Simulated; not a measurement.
## AlP (F-43m): mode 4 T2 against volume, fitted and tested on a withheld row

The database entry behind the starting cell differs from later determinations by our own check (0.1 to 0.3 % short, probably kX units), so it need not match the best structure at ambient conditions.

System: AlP (F-43m), 1 Al and 1 P in the cell. From the study “Phonons of AlP (F-43m) against volume”.

Method: DFT PBE, scalar-relativistic, plane waves, PAW; PAW set soft_1. Settings shared by all rows: cutoff 420 eV. These are harmonic frequencies at zero temperature: anharmonic shifts, linewidths and thermal expansion are left out. Only the zone centre was solved, so an instability at another wavevector cannot show here.

Without the LO-TO term; each mode is tracked from rest by its pattern, and modes that stay within 0.3 cm⁻¹ of each other stand once; shape and atoms are relaxed in each cell where symmetry leaves them free.

Results; the value marked ? is withheld:

| volume (Å³/atom) | mode 4 T2 (cm⁻¹) |
| --- | --- |
| 18.79 | ? |
| 19.208 | 471.14 |
| 19.625 | 459.28 |
| 20.043 | 447.89 |
| 20.461 | 436.96 |
| 20.669 | 431.66 |
| 20.878 | 426.46 |
| 21.296 | 416.37 |
| 21.713 | 406.65 |
| 22.131 | 397.30 |

**Question.** Fit the rows given and predict the mode 4 T2 at volume = 18.79 Å³/atom.

**Law.** A mode obeys ln ω = const − γ ln V where its Grüneisen parameter γ is constant; over this range γ drifts, so a cubic in u = ln(V/20.669) is fitted. In symbols, ln ω = c0 + c1 u + c2 u² + c3 u³, with mode 4 T2 in cm⁻¹.

**Fit.** Least squares on 9 rows gives c0 = 6.06763, c1 = -1.2029, c2 = -0.13325 and c3 = -0.28902.

| volume (Å³/atom) | ln ω | computed | fit | computed − fit |
| --- | --- | --- | --- | --- |
| 19.208 | 6.1552 | 471.14 | 471.166 | -0.026 |
| 19.625 | 6.1297 | 459.28 | 459.280 | 0.000 |
| 20.043 | 6.1045 | 447.89 | 447.872 | 0.018 |
| 20.461 | 6.0798 | 436.96 | 436.934 | 0.026 |
| 20.669 | 6.0676 | 431.66 | 431.656 | 0.004 |
| 20.878 | 6.0555 | 426.46 | 426.458 | 0.002 |
| 21.296 | 6.0316 | 416.37 | 416.362 | 0.008 |
| 21.713 | 6.0080 | 406.65 | 406.668 | -0.018 |
| 22.131 | 5.9847 | 397.30 | 397.305 | -0.005 |

At u = 0 the slope gives γ = −c1 = 1.2, and γ changes by −2 c2 = 0.267 per unit of ln V.

**Prediction.** At volume = 18.79 Å³/atom, the fit gives ln ω = 6.1813, so the law predicts 483.629 cm⁻¹. The computed value is 483.50 cm⁻¹, 0.129 below the prediction (under 0.1 % of it). The row lies beyond the fitted rows, so this is an extrapolation.

Wall times in the study that this comes from, which may hold more runs than are used here (PBE, AlP, 2 atoms, cutoff 420 eV), all on 4 threads of AMD EPYC 7B13 (Zen 3), shared host:

| run | k-mesh | runs | wall time |
| --- | --- | --- | --- |
| cell relaxation | 8×8×8 | 1 | 1.5 s |
| cell relaxation | 12×12×12 | 1 | 1.4 s |
| DFPT phonons and Raman tensors | 12×12×12 | 1 | 36 s |
| SCF | 12×12×12 | 9 | 0.59 to 0.66 s each |
| DFPT phonons | 12×12×12 | 9 | 12 to 14 s each |

[Hosts, paths, dates, database ids (printed as entryN), source tags and the programs' standing remarks are cut or masked in the printed files.]
